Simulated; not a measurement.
**Magnetic state of CoSi2 from several starts**

Wanted: the moments of CoSi2 and the energy of each order that was tried.

Calculated with an electronic-structure code; r²SCAN; plane-wave spin-polarised DFT, collinear, default PAW files, self-consistent single point.

The database entry behind the starting cell differs from later determinations by our own check (0.1 to 0.3 % short, probably kX units), so it need not match the best structure at ambient conditions.

**1. Starting point**

It takes space group Fm-3m (No. 225, cubic). Conventional cell: a = 5.356 Å, b = 5.356 Å, c = 5.356 Å, α = 90.00°, β = 90.00°, γ = 90.00°. Nearest to Co lie 8 Si at 2.32 Å. Nearest to Si lie 4 Co at 2.32 Å. Farther neighbours are not listed.

**2. Order 1, typed as ferro +**

The density is converged from the given moments; the state reached depends on that start.

All moments start parallel, the simplest order.

Input file input.yaml:

```yaml
crystal:
  lattice:
    - [0.0, 2.678, 2.678]
    - [2.678, 0.0, 2.678]
    - [2.678, 2.678, 0.0]
  atoms:
    - { symbol: Co, position: [0.0, 0.0, 0.0], spin: 2.0 }
    - { symbol: Si, position: [0.25, 0.25, 0.25] }
    - { symbol: Si, position: [0.75, 0.75, 0.75] }
magnetization:
  spin_polarized: true
kpoints:
  mp_grid: { grid: [12, 12, 12] }
hamiltonian:
  xc: r2scan
scf:
  occupations: { method: fermi_dirac, width: 0.15 }
  lower_state_search: "off"
checkpoint:
  write: ground.run
  compress: false
  write_wavefunctions: false
  write_every: 100000
output:
  write_density: true
  write_potential: true
  elf: true
  volumetric_format: npy
```

Command:

```
$ dft run input.yaml --threads 2 --pin off --max-ram 5120MiB --backend cpu --events-out ev --progress --plain --runs-dir out
```

Numbers of over 12 decimals in the logs are rounded to 6 here.

What it wrote:

```text
Engine: dft, aarch64-unknown-linux-gnu
Pseudopotentials: kind: paw
Pseudopotential: Co, paw, valence charge 17, recommended cutoff 500 eV (meta_gga), Co.paw
Pseudopotential: Si, paw, valence charge 4, recommended cutoff 500 eV (meta_gga), Si.paw
Functional definition: r2SCAN
  parameter k0 = 0.174
  parameter k1 = 0.065
  parameter a1 = 4.9479
  exchange = r2scan_x(k0 = k0, k1 = k1, a1 = a1)
  correlation = r2scan_c
Crystal: 3 atoms, lattice volume = 38.412 Å³
Basis set: ecut = 500 eV, 941 PW (Γ), exchange–correlation on 120×120×120 points (64 copies of the dense FFT grid, shifted against one another)
Bands: 18, of which v1, the nominal top of the filled ones, is band 13 counted from 1 (12 counted from 0)
Symmetry: 48 space group operations
Space group: Fm-3m (ITA 225), of the structure as read, at distance tolerance 3.4e-5 Å
Magnetic group: BNS 225.116 (UNI 1618), of the structure as read, at distance tolerance 3.4e-5 Å
k-points: 72 of 1728
Non-local potential: Co, projectors of the file, l = 0: 3, l = 1: 2, l = 2: 3, l = 3: 1
Non-local potential: Si, projectors of the file, l = 0: 2, l = 1: 2, l = 2: 2
PAW form: soft (Blöchl's): semilocal exchange-correlation on the pseudo side does not see the compensation charge
PAW frozen core: Co, regenerated for the run's functional (the file was generated under x = pbe(κ = 0.804, μ = 0.219515), c = pbe(β = 0.066725))
PAW frozen core: Si, regenerated for the run's functional (the file was generated under x = pbe(κ = 0.804, μ = 0.219515), c = pbe(β = 0.066725))
PAW one-centre angular grid: Co, 590 points (default); XC on 160 Gauss nodes
PAW one-centre angular grid: Si, 302 points (default); XC on 160 Gauss nodes
Initial density: superposition of atomic densities (chi_scale 0.1, normalization cell)
Starting moments: Σ|m| = 2 μB on 1 of 3 sites
Initial wavefunctions: pseudopotential atomic-orbital guess
Functional: x = r2scan, c = r2scan; τ floored in thin density (d = 2e-4 eV/Å³)
SCF iter   1: F=-6405.172118 eV  HF=-6411.150165 eV  |F-HF|=5.98e0  |Δ(HF+E_count)|=         —  Δρ=1.61e-1 (↑4.26e-2 ↓1.61e-1)  dr2=8.28e0  dr2_τ=1.73e-1  dr2_m=3.19e0  M=0.357 μB ∫|m|=0.701 μB  β_m=0.30  ethr=3.10e-3  ⟨swp⟩=5.3  Hψ=13635  notcnv=0
preconditioner: auto → Kerker (q_TF=auto, 2.540 Å⁻¹)  [metal: Δε(μ)=0.009 eV  Ē_g=10.082 eV  σ=0.150 eV  W_gap=0.01  n_scr=14 (ndim 8)  ℏωp=24.7 eV  f_vac=0.000  D(μ)=0.96/eV (n_scr^D=8)]
spin=Collinear: Kerker preconditioning applied to the charge; magnetization (m = ρ↑ − ρ↓) channel mixes plain (no charge-response kernel on spin).
SCF iter   2: F=-6410.440030 eV  HF=-6410.698902 eV  |F-HF|=2.59e-1  |Δ(HF+E_count)|=   4.51e-1  Δρ=9.24e-2 (↑9.24e-2 ↓4.56e-2)  dr2=1.19e0  dr2_τ=5.55e-2  dr2_m=1.39e0  M=0.423 μB ∫|m|=0.784 μB  β_m=0.30  ethr=3.10e-3  ⟨swp⟩=2.9  Hψ=7150  notcnv=0  defer=1  κ⁻¹=1.0e0(r=1)
SCF iter   3: F=-6410.469008 eV  HF=-6410.764972 eV  |F-HF|=2.96e-1  |Δ(HF+E_count)|=   6.61e-2  Δρ=6.35e-2 (↑5.23e-2 ↓6.35e-2)  dr2=1.03e0  dr2_τ=4.94e-2  dr2_m=1.05e0  M=0.313 μB ∫|m|=0.631 μB  β_m=0.30  ethr=3.10e-3  ⟨swp⟩=2.6  Hψ=5832  notcnv=0  defer=1  κ⁻¹=5.1e-3(r=2)
SCF iter   4: F=-6410.563713 eV  HF=-6410.747757 eV  |F-HF|=1.84e-1  |Δ(HF+E_count)|=   1.72e-2  Δρ=5.75e-2 (↑5.75e-2 ↓2.12e-2)  dr2=4.75e-1  dr2_τ=2.57e-2  dr2_m=5.29e-1  M=0.325 μB ∫|m|=0.626 μB  β_m=0.30  ethr=3.10e-3  ⟨swp⟩=2.6  Hψ=5539  notcnv=0  defer=1  κ⁻¹=1.6e-5(r=3)
SCF iter   5: F=-6410.827863 eV  HF=-6410.800303 eV  |F-HF|=2.76e-2  |Δ(HF+E_count)|=   5.25e-2  Δρ=4.00e-2 (↑3.06e-2 ↓4.00e-2)  dr2=3.87e-2  dr2_τ=1.70e-2  dr2_m=4.36e-1  M=0.243 μB ∫|m|=0.514 μB  β_m=0.30  ethr=1.90e-3  ⟨swp⟩=2.0  Hψ=5003  notcnv=0  κ⁻¹=1.4e-5(r=4)
SCF iter   6: F=-6410.873279 eV  HF=-6410.817686 eV  |F-HF|=5.56e-2  |Δ(HF+E_count)|=   1.74e-2  Δρ=3.18e-2 (↑2.63e-2 ↓3.18e-2)  dr2=6.97e-3  dr2_τ=1.24e-2  dr2_m=2.97e-1  M=0.208 μB ∫|m|=0.452 μB  β_m=0.30  ethr=1.55e-4  ⟨swp⟩=2.0  Hψ=5492  notcnv=0  κ⁻¹=2.0e-6(r=5)
SCF iter   7: F=-6410.864382 eV  HF=-6410.858640 eV  |F-HF|=5.74e-3  |Δ(HF+E_count)|=   4.10e-2  Δρ=3.06e-2 (↑1.97e-2 ↓3.06e-2)  dr2=4.34e-2  dr2_τ=8.51e-3  dr2_m=2.22e-1  M=0.168 μB ∫|m|=0.385 μB  β_m=0.30  ethr=2.79e-5  ⟨swp⟩=2.0  Hψ=5391  notcnv=0  κ⁻¹=1.2e-6(r=6)
SCF iter   8: F=-6410.876116 eV  HF=-6410.877155 eV  |F-HF|=1.04e-3  |Δ(HF+E_count)|=   1.85e-2  Δρ=2.59e-2 (↑1.66e-2 ↓2.59e-2)  dr2=3.24e-2  dr2_τ=6.32e-3  dr2_m=1.59e-1  M=0.140 μB ∫|m|=0.333 μB  β_m=0.30  ethr=2.79e-5  ⟨swp⟩=2.4  Hψ=4353  notcnv=0  κ⁻¹=2.8e-8(r=7)
SCF iter   9: F=-6410.902115 eV  HF=-6410.886049 eV  |F-HF|=1.61e-2  |Δ(HF+E_count)|=   8.89e-3  Δρ=1.85e-2 (↑1.85e-2 ↓1.69e-2)  dr2=6.35e-4  dr2_τ=4.31e-3  dr2_m=1.10e-1  M=0.122 μB ∫|m|=0.292 μB  β_m=0.30  ethr=2.79e-5  ⟨swp⟩=2.2  Hψ=4388  notcnv=0  κ⁻¹=7.5e-9(r=8)
SCF iter  10: F=-6410.906547 eV  HF=-6410.894988 eV  |F-HF|=1.16e-2  |Δ(HF+E_count)|=   8.94e-3  Δρ=1.53e-2 (↑1.53e-2 ↓1.48e-2)  dr2=4.34e-5  dr2_τ=3.08e-3  dr2_m=8.01e-2  M=0.103 μB ∫|m|=0.253 μB  β_m=0.50  ethr=2.54e-6  ⟨swp⟩=2.7  Hψ=5224  notcnv=0
[...]
spin-set hold released at iteration 10 (site moments contracting): the magnetisation degrees of freedom join the quasi-Newton model from the next iteration; the mixer history was flushed
[...]
SCF iter  18: F=-6410.918870 eV  HF=-6410.918870 eV  |F-HF|=1.84e-8  |Δ(HF+E_count)|=   1.21e-7  Δρ=1.43e-5 (↑1.43e-5 ↓8.35e-6)  dr2=9.40e-8  dr2_τ=7.25e-10  dr2_m=4.37e-9  M=0.000 μB ∫|m|=0.000 μB  β_m=0.59  ethr=4.00e-10  ⟨swp⟩=4.1  Hψ=9070  notcnv=0  κ⁻¹=3.1e-8(r=8)
iter 19 did not close the SCF: its close was put off for a magnetic moment that had not settled (scf_convergence_deferred on its scf_iter line)
SCF iter  19: F=-6410.918870 eV  HF=-6410.918870 eV  |F-HF|=1.82e-8  |Δ(HF+E_count)|=   5.91e-8  Δρ=7.59e-6 (↑4.52e-6 ↓7.59e-6)  dr2=4.40e-8  dr2_τ=1.40e-10  dr2_m=9.70e-10  M=-0.000 μB ∫|m|=0.000 μB  β_m=0.43  ethr=3.76e-10  ⟨swp⟩=3.5  Hψ=6980  notcnv=0  κ⁻¹=1.3e-8(r=8)
iter 20 did not close the SCF: its close was put off for a magnetic moment that had not settled (scf_convergence_deferred on its scf_iter line)
SCF iter  20: F=-6410.918870 eV  HF=-6410.918870 eV  |F-HF|=1.56e-9  |Δ(HF+E_count)|=   8.48e-9  Δρ=2.23e-6 (↑1.17e-6 ↓2.23e-6)  dr2=4.50e-9  dr2_τ=1.48e-11  dr2_m=2.08e-10  M=-0.000 μB ∫|m|=0.000 μB  β_m=0.45  ethr=1.76e-10  ⟨swp⟩=1.0  Hψ=6099  notcnv=0  κ⁻¹=5.3e-7(r=8)
iter 21 did not close the SCF: its close was put off for a magnetic moment that had not settled (scf_convergence_deferred on its scf_iter line)
SCF iter  21: F=-6410.918870 eV  HF=-6410.918870 eV  |F-HF|=2.10e-9  |Δ(HF+E_count)|=   4.10e-9  Δρ=3.01e-6 (↑3.01e-6 ↓1.07e-6)  dr2=3.89e-9  dr2_τ=2.03e-11  dr2_m=3.59e-10  M=-0.000 μB ∫|m|=0.000 μB  β_m=1.20  ethr=1.80e-11  ⟨swp⟩=1.0  Hψ=7137  notcnv=0  κ⁻¹=1.1e-7(r=8)
iter 22 did not close the SCF: its close was put off for a magnetic moment that had not settled (scf_convergence_deferred on its scf_iter line)
SCF iter  22: F=-6410.918870 eV  HF=-6410.918870 eV  |F-HF|=1.87e-9  |Δ(HF+E_count)|=   5.73e-9  Δρ=2.21e-6 (↑2.21e-6 ↓1.67e-6)  dr2=4.03e-9  dr2_τ=1.30e-11  dr2_m=2.75e-11  M=-0.000 μB ∫|m|=0.000 μB  β_m=0.30  ethr=1.55e-11  ⟨swp⟩=1.0  Hψ=7587  notcnv=0  κ⁻¹=1.3e-6(r=8)
SCF iter  23: F=-6410.918870 eV  HF=-6410.918870 eV  |F-HF|=1.91e-10  |Δ(HF+E_count)|=  1.27e-10  Δρ=7.24e-7 (↑7.24e-7 ↓6.12e-7)  dr2=4.98e-10  dr2_τ=1.44e-12  dr2_m=6.06e-12  M=-0.000 μB ∫|m|=0.000 μB  ethr=1.55e-11  ⟨swp⟩=1.0  Hψ=5787  notcnv=0
WARN: the starting moments were not kept: the SCF closed with an absolute magnetisation of 4.6e-6 μB, where they sum to 2 μB in size (1 site). That is at most 0.1 of that sum. Measured as dr2_m measures the in/out step, that magnetisation stands 1.7e-11 eV from none, at or under the dr2_threshold of 1.0e-7 eV: it is no larger than a step whose dr2_m would equal this threshold. The system may hold no moment; this SCF  [...]
SCF 1 converged in 23 iterations: F = -6410.918870 eV  dr2 = 4.98e-10
  greatest PAW one-centre occupation: 1.002 electrons in one spin orbital (limit 2), on the Co atom at site 0 (counted from 0), in its partial waves of l = 0
this state was not tested for a lower state beside it, because the mixer in use, unlike msr1, does not test its closes by its own steps (another_mixer; see scf.mixing.algorithm and scf.lower_state_search)
SCF converged after 23 iterations
Magnetization: -0.0000 μB (12.5000 up, 12.5000 down)
Absolute magnetization: 0.0000 μB (∫|ρ↑−ρ↓|, with the PAW one-centre terms)
Spin contamination: 0.0000 ħ² per cell (⟨S²⟩ above its minimum at these occupations)
Per-site moments (μB) at R_I (Å): [(-1.732311544000995e-6, 0.956677), (-9.265161815368184e-8, 0.956677), (-9.265161816395325e-8, 0.956677)]
Free energy (F): -6410.918870 eV
Harris-Foulkes:  -6410.918870 eV  (|F-HF|=1.91e-10)
Internal energy: -6410.841973 eV  (E = F + TS)
E sigma→0 (E₀):  -6410.880422 eV
Entropy (-TS):   -0.076897 eV (-25.632 meV/atom)
Fermi energy:    12.805778 eV
--- Per-component energies (eV) ---
  E_band       = -308.530725
  E_kinetic    = 548.493838
  E_local      = -4100.518209  (includes V_loc(G=0)·N_el)
  E_nonlocal   = 501.505208
  E_hartree    = 1787.681493
  E_xc         = -265.260047
  E_vxc        = -337.349555  (∫ρ·V_xc dr)
  E_paw        = -2563.809797  (= ΣΔE_a)
  E_vpaw       = -515.610469  (= ΣTr[D̂ρ^β])
  E_aug_tail   = 0.000051  (compensation charges beyond the density's cutoff)
  E_vtau       = 19.587319  (kinetic-family band-sum trace: ∫τ·v_τ [+ j·A + Jᵃ·Aᵃ] dr)
  E_ewald      = -2318.486437
  E_core_change = -0.448072  (= ΣΔE_core)
  E_smearing   = -0.076897  (= −TS)
  E_closure    = -0.000000  (closes the sum)
  Σ components = -6410.918870   (vs F -6410.918870, Δ=0.00e0)
--- Band table (eV; the first three rows and the last of 144) ---
  k-point 0 ↑: bands = [... 9 lower, 10.7657, 14.0308, 16.3522, 16.3522, 16.3522, 16.4389, 16.4389, 16.4389, ... 1 higher]
  k-point 1 ↑: bands = [... 9 lower, 10.7332, 14.0278, 14.9754, 15.6037, 15.6037, 17.2030, 17.2030, 18.0146, ... 1 higher]
  k-point 2 ↑: bands = [... 9 lower, 10.6625, 13.0405, 14.8270, 14.8270, 15.0010, 17.3795, 17.3795, 18.2875, ... 1 higher]
  k-point 71 ↓: bands = [... 9 lower, 10.4283, 10.8300, 11.2491, 12.0466, 16.7153, 16.7153, 19.0135, 19.7993, ... 1 higher]
```

Wall time 14 s (2 threads of Arm Neoverse V2, shared host); peak memory 0.47 GiB; 27 s of CPU time.

The column dr2 measures how far the density is from self-consistency, as an energy; F and HF (Harris–Foulkes) agree once it is small.

The site moment vanishes on all atoms.

The run ends non-magnetic by the rule used here (no moment over 0.15 μB; the largest is 0.000).

Valence density in the ac plane of a cell with a along [110], b along [-110] and c along [001] of the cube at fractional y = 0.000, with atoms of Co and Si within 0.2 Å of it. It is the smooth field of the valence electrons, not physical close to the nuclei.

Values in e/Å³, 8 rows by 16 columns, each cell a mean:
```
14  2  0  0  0  0  1  9 14  2  0  0  0  0  1  9
 0  0  0  0  0  0  0  0  0  0  0  0  0  0  0  0
 0  0  0  0  0  0  0  0  0  0  0  0  0  0  0  0
 0  0  0  0  0  0  0  0  0  0  0  0  0  0  0  0
 0  0  0  0  0  0  0  0  0  0  0  0  0  0  0  0
 0  0  0  0  0  0  0  0  0  0  0  0  0  0  0  0
 1  1  0  0  0  0  0  1  1  1  0  0  0  0  0  1
24  3  0  0  0  0  1 14 24  3  0  0  0  0  1 14
```
Columns run along a (7.6 Å), rows up along c (5.4 Å), edges of the conventional cell, whose origin can differ from the input's. Atoms in or near the plane, at fractional coordinates: Co at (0.00, 0.00), Co at (0.50, 0.00), Si at (0.25, 0.25), Si at (0.75, 0.25), Si at (0.25, 0.75), Si at (0.75, 0.75).

ELF in the ac plane of a cell with a along [110], b along [-110] and c along [001] of the cube at fractional y = 0.000, with atoms of Co and Si within 0.2 Å of it. It is the smooth field of the valence electrons, not physical close to the nuclei.

Ten even steps from '0' (0.02) to '9' (0.93), each cell a mean:
```
852577642587336776337
323765663233257557523
236732466322475335642
245423245323553333543
123333343211233333421
002456542000135665310
001367631000025665200
001467631000025665200
012445432100134554310
234422244322343223432
246533256423564334653
225753575222366336632
633676762365247667424
962467642698325775238
```
Columns run along a (7.6 Å), rows up along c (5.4 Å), edges of the conventional cell, whose origin can differ from the input's. Atoms in or near the plane, at fractional coordinates: Co at (0.00, 0.00), Co at (0.50, 0.00), Si at (0.25, 0.25), Si at (0.75, 0.25), Si at (0.25, 0.75), Si at (0.75, 0.75).

**3. Order 2, typed as antiferro q=(0,1/2,1/2) +−**

Wavevectors q are in fractions of the reciprocal vectors of the first cell as typed.

Now an order with opposed moments, at the same cutoff and smearing.

This order needs a doubled cell of 6 atoms.

input.yaml, the sections that differ from step 2:

```yaml
crystal:
  lattice:
    - [0.0, 2.678, 2.678]
    - [5.356, 0.0, 5.356]
    - [5.356, 2.678, 2.678]
  atoms:
    - { symbol: Co, position: [0.0, 0.0, 0.0], spin: 2.0 }
    - { symbol: Co, position: [0.0, 0.5, 0.0], spin: -2.0 }
    - { symbol: Si, position: [0.25, 0.0, 0.25] }
    - { symbol: Si, position: [0.25, 0.5, 0.25] }
    - { symbol: Si, position: [0.75, 0.0, 0.75] }
    - { symbol: Si, position: [0.75, 0.5, 0.75] }
kpoints:
  mp_grid: { grid: [12, 6, 12] }
# magnetization, hamiltonian, scf, checkpoint: as in step 2
# output: removed
```

What it wrote:

```text
basis.fft_grid_basis auto: the FFT boxes are laid along the combinations [[1, 0, 0], [0, 1, -1], [-1, 0, 1]] of the cell's own vectors, 3.787, 3.787 and 5.356 Å long. The dense box has 30×30×40 points. Along the cell's own vectors, as sized, it would have 30×60×48, 2.40 times as many. basis.fft_grid_basis: typed keeps the cell's own vectors: state it where this run's energies or levels are differenced outside the engine with another run's, or held beside a run that keeps those vectors.
band count auto-derived: 34 (N_el = 50.0; filled up to band 25; 33 by the electrons, moments and atoms)
[...]
Crystal: 6 atoms, lattice volume = 76.823 Å³
Basis set: ecut = 500 eV, 1923 PW (Γ), FFT grids on a1, a2−a3, −a1+a3, exchange–correlation on 120×120×160 points (64 copies of the dense FFT grid, shifted against one another)
Bands: 34, of which v1, the nominal top of the filled ones, is band 25 counted from 1 (24 counted from 0)
Symmetry: 16 space group operations
[...]
k-points: 100 of 864
[...]
Starting moments: Σ|m| = 4 μB on 2 of 6 sites
Starting magnetic order: antiferromagnet; a translation exchanges its spin sublattices: spin-degenerate at every k-point
[...]
SCF iter   1: F=-12810.633838 eV  HF=-12822.397400 eV  |F-HF|=1.18e1  |Δ(HF+E_count)|=         —  Δρ=1.12e-1 (↑1.12e-1 ↓1.12e-1)  dr2=1.62e1  dr2_τ=3.24e-1  dr2_m=5.51e0  M=0.000 μB ∫|m|=1.537 μB  β_m=0.30  ethr=3.10e-3  ⟨swp⟩=6.1  Hψ=15612  notcnv=0  defer=47
[...]
SCF iter  23: F=-12821.837741 eV  HF=-12821.837741 eV  |F-HF|=1.07e-9  |Δ(HF+E_count)|=   1.23e-8  Δρ=7.19e-7 (↑7.19e-7 ↓7.19e-7)  dr2=1.34e-9  dr2_τ=2.29e-11  dr2_m=4.19e-11  M=0.000 μB ∫|m|=0.000 μB  ethr=1.96e-11  ⟨swp⟩=1.0  Hψ=9697  notcnv=0
[...]
SCF 1 converged in 23 iterations: F = -12821.837741 eV  dr2 = 1.34e-9
[...]
SCF converged after 23 iterations
Magnetization: 0.0000 μB (25.0000 up, 25.0000 down)
Absolute magnetization: 0.0000 μB (∫|ρ↑−ρ↓|, with the PAW one-centre terms)
[...]
Per-site moments (μB) at R_I (Å): [(-2.4079014858238124e-7, 0.956677), (2.407901485823813e-7, 0.956677), (1.5152125570859856e-16, 0.956677), (-1.5152099649478054e-16, 0.956677), (1.5060918333794388e-16, 0.956677), (-1.506098563217486e-16, 0.956677)]
Free energy (F): -12821.837741 eV
[...]
Internal energy: -12821.683945 eV  (E = F + TS)
E sigma→0 (E₀):  -12821.760843 eV
Entropy (-TS):   -0.153795 eV (-25.633 meV/atom)
Fermi energy:    12.805787 eV
[...]
```

The job ended after 34 s (2 threads; peak memory 0.76 GiB; 67 s of CPU time).

The site moment vanishes on all atoms.

The run ends non-magnetic by the rule used here (no moment over 0.15 μB; the largest is 0.000).

**4. Results**

```json
{
  "lowest state found": "non-magnetic",
  "starts that kept a moment": "0 of 2"
}
```

None of the 2 starts keeps a moment, so these runs find no magnetism at this level; orders in larger cells may still exist. The runs' energies spread over under 0.001 meV an atom.

Caveats: Only free energies at a smearing of 0.15 eV are compared; with states at the Fermi level the differences shift at zero width. Only 1 distinct collinear end states were compared; further patterns, canted and longer-period orders are not in the ranking. The cell is a database entry; whether it is the phase that this substance takes at low temperature was not checked, so the results belong to this structure alone. The program's own search for lower states was off in the run that this rests on.

[Logs and program files are shortened in this print: banners, set-up blocks, solver, clock and traceback lines can be left out without a mark of their own.]

[Logs are printed without paths, hosts, clocks, repeated set-up lines and the standing remarks that a program may print on its own settings, such as how far it seeks lower states.]

[Hosts, paths, dates, database ids (printed as entryN), source tags and the programs' standing remarks are cut or masked in the printed files.]

[Where a cell is said to come from a database of computed structures, the database is the Materials Project.]
